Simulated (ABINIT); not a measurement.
# A GW chain in ABINIT: CuCl (Nantokite), part 3 of 3

Wanted: ground state, empty states, screening and self-energy for CuCl (Nantokite).

ABINIT 10.8.3; PBE and many-body steps on it, plane waves. Known limits of the many-body steps: not at the basis limit; d shell near the gap, gap tends to lie low; coarse k mesh.

So far. Step 4 (Empty states on the mesh, 4×4×4 mesh, 83 bands): On this mesh the gap is 0.533 eV. Step 5 (Screening, 4×4×4 mesh, 77 bands, screening to 136.1 eV): Local fields lower ε∞ by 2 %. On a Γ-centred mesh this coarse the value itself is usually too large, while a short band sum pulls it down.

The database entry behind the starting cell differs from later determinations by our own check (0.1 to 0.3 % short, probably kX units), so it need not match the best structure at ambient conditions.

In doubt: a PseudoDojo file used here is known to give poor structures and forces, which bears on pressures, cells, forces and phonons.

## (6) Self-energy, 4×4×4 mesh, 77 bands, screening to 136.1 eV

The self-energy is evaluated for the states that the input lists, and the levels follow from it, in one-shot runs by the linearised quasiparticle equation.

This step: G0W0 on PBE, plane waves, norm-conserving pseudopotentials.

Input file run.abi:

```
acell 3*1.0 Angstrom
rprim 
  -0.000000000000 2.702850000000 2.702850000000
  2.702850000000 -0.000000000000 2.702850000000
  2.702850000000 2.702850000000 -0.000000000000
ntypat 2
znucl 29 17
natom 2
typat 1 2
xred 
  0.000000000000 0.000000000000 0.000000000000
  0.250000000000 0.250000000000 0.250000000000
pp_dirpath "pseudos"
pseudos "Cu.upf, Cl.upf"
ecut 42
ngkpt 4 4 4
nshiftk 1
shiftk 0 0 0
kptopt 1
chksymbreak 0
istwfk *1
occopt 1
irdwfk 1
optdriver 4
nband 77
gwcalctyp 0
ecutsigx 42
symsigma 1
nkptgw 1
kptgw 
  0.0000000000 0.0000000000 0.0000000000
bdgw 
  11 17
ecuteps 5
irdscr 1
ppmodel 1
indata_prefix "in"
outdata_prefix "out"
tmpdata_prefix "tmp"
```

Launch:

```console
OMP_NUM_THREADS=1 mpirun -n 4 abinit run.abi > log
```

Numbers of over 12 decimals in the logs are rounded to 6 here.

What it wrote:

```text
.Version 10.8.3 of ABINIT. v10.8.2 released Aug 2026.

 Symmetries : space group F-4 3 m (#216); Bravais cF (face-center cubic)
[... echo of the input left out ...]
== DATASET  1 ==================================================================
-   mpi_nproc: 4, omp_nthreads: 1 (-1 if OMP is not activated)

--- !DatasetInfo
iteration_state: {dtset: 1, }
dimensions: {natom: 2, nkpt: 8, mband: 77, nsppol: 1, nspinor: 1, nspden: 1, mpw: 3490, }
cutoff_energies: {ecut:  42.0, pawecutdg:  -1.0, }
electrons: {nelect:   2.60000000E+01, charge:   0.00000000E+00, occopt:   1.00000000E+00, tsmear:   1.00000000E-02, }

 SIGMA: Calculation of the GW corrections

 Based on a program developped by R.W. Godby, V. Olevano, G. Onida, and L. Reining.
 Incorporated in ABINIT by V. Olevano, G.-M. Rignanese, and M. Torrent.
.Using double precision arithmetic ; gwpc =  8

[... cell and pseudopotentials left out ...]
--------------------------------------------------------------------------------

 ==== K-mesh for the wavefunctions ====
 Number of points in the irreducible wedge :     8
[... list of points left out ...]
 Together with 24 symmetry operations and time-reversal symmetry
 yields    64 points in the full Brillouin Zone.

 ==== Q-mesh for screening function ====
 Number of points in the irreducible wedge :     8
[... list of points left out ...]
 Together with 24 symmetry operations and time-reversal symmetry
 yields    64 points in the full Brillouin Zone.

 vcoul_init : cutoff-mode = AUXILIARY_FUNCTION
 q-points for optical limit:   1
     1)      0.000010    0.000020    0.000030
 setmesh: FFT mesh size selected  =    45x   45x   45
          total number of points  =        91125

 Number of electrons calculated from density =   26.0000; Expected =   26.0000
 average of density, n =  0.097562
 r_s =    1.3475
 omega_plasma =   30.1298 [eV]

 === KS Band Gaps ===
  >>>> For spin  1
   Minimum direct gap =   0.5332 [eV], located at k-point      :   0.0000  0.0000  0.0000
   Fundamental gap    =   0.5332 [eV], Top of valence bands at :   0.0000  0.0000  0.0000
                                       Bottom of conduction at :   0.0000  0.0000  0.0000
 SIGMA fundamental parameters:
 PLASMON POLE MODEL  1
 number of plane-waves for SigmaX                 3479
 number of plane-waves for SigmaC and W            137
 number of plane-waves for wavefunctions          3479
 number of bands                                    77
 number of independent spin polarizations            1
 number of spinorial components                      1
 number of k-points in IBZ                           8
 number of q-points in IBZ                           8
 number of symmetry operations                      24
 number of k-points in BZ                           64
 number of q-points in BZ                           64
 number of frequencies for dSigma/dE                 9
 frequency step for dSigma/dE [eV]                0.25
 number of omega for Sigma on real axis              0
 max omega for Sigma on real axis  [eV]           0.00
 zcut for avoiding poles [eV]                     0.10

 EPSILON^-1 parameters (SCR file):
 dimension of the eps^-1 matrix on file            137
 dimension of the eps^-1 matrix used               137
 number of plane-waves for wavefunctions          3479
 number of bands                                    77
 number of q-points in IBZ                           8
 number of frequencies                               2
 number of real frequencies                          1
 number of imag frequencies                          1

 matrix elements of self-energy operator (all in [eV])

 Perturbative Calculation

--- !SelfEnergy_ee
iteration_state: {dtset: 1, }
kpoint     : [   0.000,    0.000,    0.000, ]
spin       : 1
KS_gap     :    0.533
QP_gap     :    1.136
Delta_QP_KS:    0.603
data: !SigmaeeData |
     Band     E0 <VxcDFT>   SigX SigC(E0)      Z dSigC/dE  Sig(E)    E-E0       E
       11   4.477 -28.892 -35.810   6.417   0.743  -0.346 -29.264  -0.373   4.104
       12   4.477 -28.892 -35.810   6.417   0.743  -0.346 -29.264  -0.373   4.104
       13   4.477 -28.892 -35.810   6.417   0.743  -0.346 -29.264  -0.373   4.104
       14   5.010 -10.297  -5.901  -4.114   0.815  -0.228 -10.067   0.230   5.240
       15  11.118 -11.248  -5.973  -4.474   0.809  -0.236 -10.601   0.647  11.766
       16  11.118 -11.248  -5.973  -4.474   0.809  -0.236 -10.601   0.647  11.766
       17  11.118 -11.248  -5.973  -4.474   0.809  -0.236 -10.601   0.647  11.766

== END DATASET(S) ==============================================================
================================================================================

 -outvars: echo values of variables after computation  --------
           etotal      0.0000000000E+00
            nband          77
             nkpt           8
          spgroup         216
 [... the other variables as echoed above ...]

 Calculation completed.
```

Wall time 3.3 s (4 MPI ranks of Arm Neoverse V2, shared host); peak memory 0.55 GiB.

This step gave:

```
G0W0 gap on the points computed              : 1.136 eV
starting gap on the mesh                     : 0.5333 eV
k of the valence top                         : 0, 0, 0
k of the conduction bottom                   : 0, 0, 0
Z at the valence top                         : 0.743
Z at the conduction bottom                   : 0.815
least direct G0W0 gap on the computed points : 1.136 eV
```

The gap on the mesh goes from 0.53 eV to 1.14 eV, a correction of +0.60 eV.

Limits: finite bands, cutoff and mesh; d shell near the gap, gap tends to lie low; coarse k mesh. v1 is the top filled band, c1 the lowest empty one. The levels before and after the correction (eV, zero at the valence-band top of each column):

```csv
,conduction bottom,valence top
Kohn-Sham,0.53,0.00
G0W0,1.14,0.00
```

```csv
,level,energy (eV)
Kohn-Sham,Γ v3-v1,0.000
Kohn-Sham,Γ c1,0.533
Kohn-Sham,Γ c2-c4,6.641
G0W0,Γ v3-v1,0.000
G0W0,Γ c1,1.136
G0W0,Γ c2-c4,7.662
```

## (7) Where the time went

Times are wall times on 4 MPI ranks of Arm Neoverse V2, shared host, good to a factor of about two.

```csv
step,time,share,memory (GiB)
ground state,15 s,24 %,0.35
bands along the symmetry lines,16 s,26 %,0.31
empty states on the mesh,15 s,23 %,0.3
screening,13 s,21 %,0.64
self-energy,3.3 s,5 %,0.55
```

## (8) Results

| Property | Result |
| --- | --- |
| PBE gap | 0.53 eV, direct |
| G0W0 gap on the mesh | 1.14 eV |
| GW settings | 4×4×4 mesh, 77 bands, screening to 136.1 eV, Godby-Needs plasmon pole |
| known limits | not at the basis limit; d shell near the gap, gap tends to lie low; coarse k mesh |

What this shows: G0W0 moves the gap on the mesh from 0.53 eV to 1.14 eV (+0.60 eV), with Z of 0.74 and 0.81 at the edges. Local fields lower the RPA ε∞ on this mesh from 15.40 to 15.02; a Γ-centred mesh this coarse tends to raise both, most where the direct gap is narrow, while a short band sum lowers them. Only 1 of the mesh's irreducible points was corrected, so a valley elsewhere could overtake. Bands and cutoff are finite, so the gap is not at the basis limit. The miss can reach some tenths of an eV and take either sign; the mesh is an error of its own. In the G0W0 run levels were corrected at 1 k point alone, so a gap called «on the mesh» is the least over those, and an edge elsewhere would be missed. The 4×4×4 mesh is coarse for this cell, which bears on the long-range parts of exchange and screening. A d shell, filled or nearly so, lies near the gap. One-shot GW converges very slowly in bands there, not always from below, and on a semilocal start the gap tends to come out low; starts rich in exact exchange can overshoot instead.

[Paths, hosts, dates, memory and timing lines, banners, echoed tables and standing remarks are left out of the program output.]

[Logs are printed without paths, hosts, clocks, repeated set-up lines and the standing remarks that a program may print on its own settings, such as how far it seeks lower states.]

[Runs of the session that timed out or met a known fault of the program may be left out.]

[Hosts, paths, dates, database ids (printed as entryN), source tags and the programs' standing remarks are cut or masked in the printed files.]

[G0W0 gaps are taken among the corrected bands and points alone; a level outside them can change the order at an edge.]

[Where the unnamed code stands beside ABINIT at settings called matched, ABINIT's density can come from a denser mesh and the files from another edition; pairs whose starting gaps differed by over 0.03 eV were left out, so agreement reads better than it is.]
